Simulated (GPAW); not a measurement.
# Calculated records

**KI (Pm-3m): one start, several treatments of the self-energy**

Symmetry: Pm-3m, No. 221, cubic system. The conventional cell has a = 4.291 Å, b = 4.291 Å, c = 4.291 Å, α = 90.00°, β = 90.00°, γ = 90.00°. Nearest to K lie 8 I at 3.72 Å. I has 8 K at 3.72 Å nearest. Farther neighbours and most contacts between anions are not listed.

```yaml
method: DFT, LDA, plane waves, PAW (and 3 further levels or steps)
program: GPAW 26.7.0
settings_of_one_run: cutoff 450 eV, GPAW PAW setups 1.2.1 data release, 4×4×4 k-mesh, nbands 373
cost: 6 runs, 9.5 min in all on 4 MPI ranks of Arm Neoverse V1, shared host (the runs of this entry)
notes: The cell and positions are those that the Materials Project relaxed with its own functionals (PBE, PBE+U or r2SCAN), kept fixed. This is not the form that KI usually takes at ambient conditions. Limits: no spin-orbit coupling. Bands and cutoff are finite, so the gap is not at the basis limit. The miss can reach some tenths of an eV and take either sign; the mesh is an error of its own. The program warns of a poor linear fit in the extrapolation of some level, so the extrapolated values are rough.
g0w0_godby_needs_plasmon_pole: 4.990 eV
one_shot_hse06: 4.180 eV
g0w0_extrapolated_in_the_cutoff: 5.155 eV
one_shot_pbe0: 4.944 eV
g0w0_full_frequency_hilbert_transform: 5.011 eV
known_limits: not at the basis limit; no spin-orbit coupling
```

One-shot HSE06: −0.810 eV against G0W0, Godby-Needs plasmon pole. G0W0, extrapolated in the cutoff: +0.165 eV against G0W0, Godby-Needs plasmon pole, at other bands or cutoff, so not like for like.

[Paths, hosts, dates, memory and timing lines, banners, echoed tables and standing remarks are left out of the program output.]

[Logs are printed without paths, hosts, clocks, repeated set-up lines and the standing remarks that a program may print on its own settings, such as how far it seeks lower states.]

[Runs of the session that timed out or met a known fault of the program may be left out.]

[Hosts, paths, dates, database ids (printed as entryN), source tags and the programs' standing remarks are cut or masked in the printed files.]
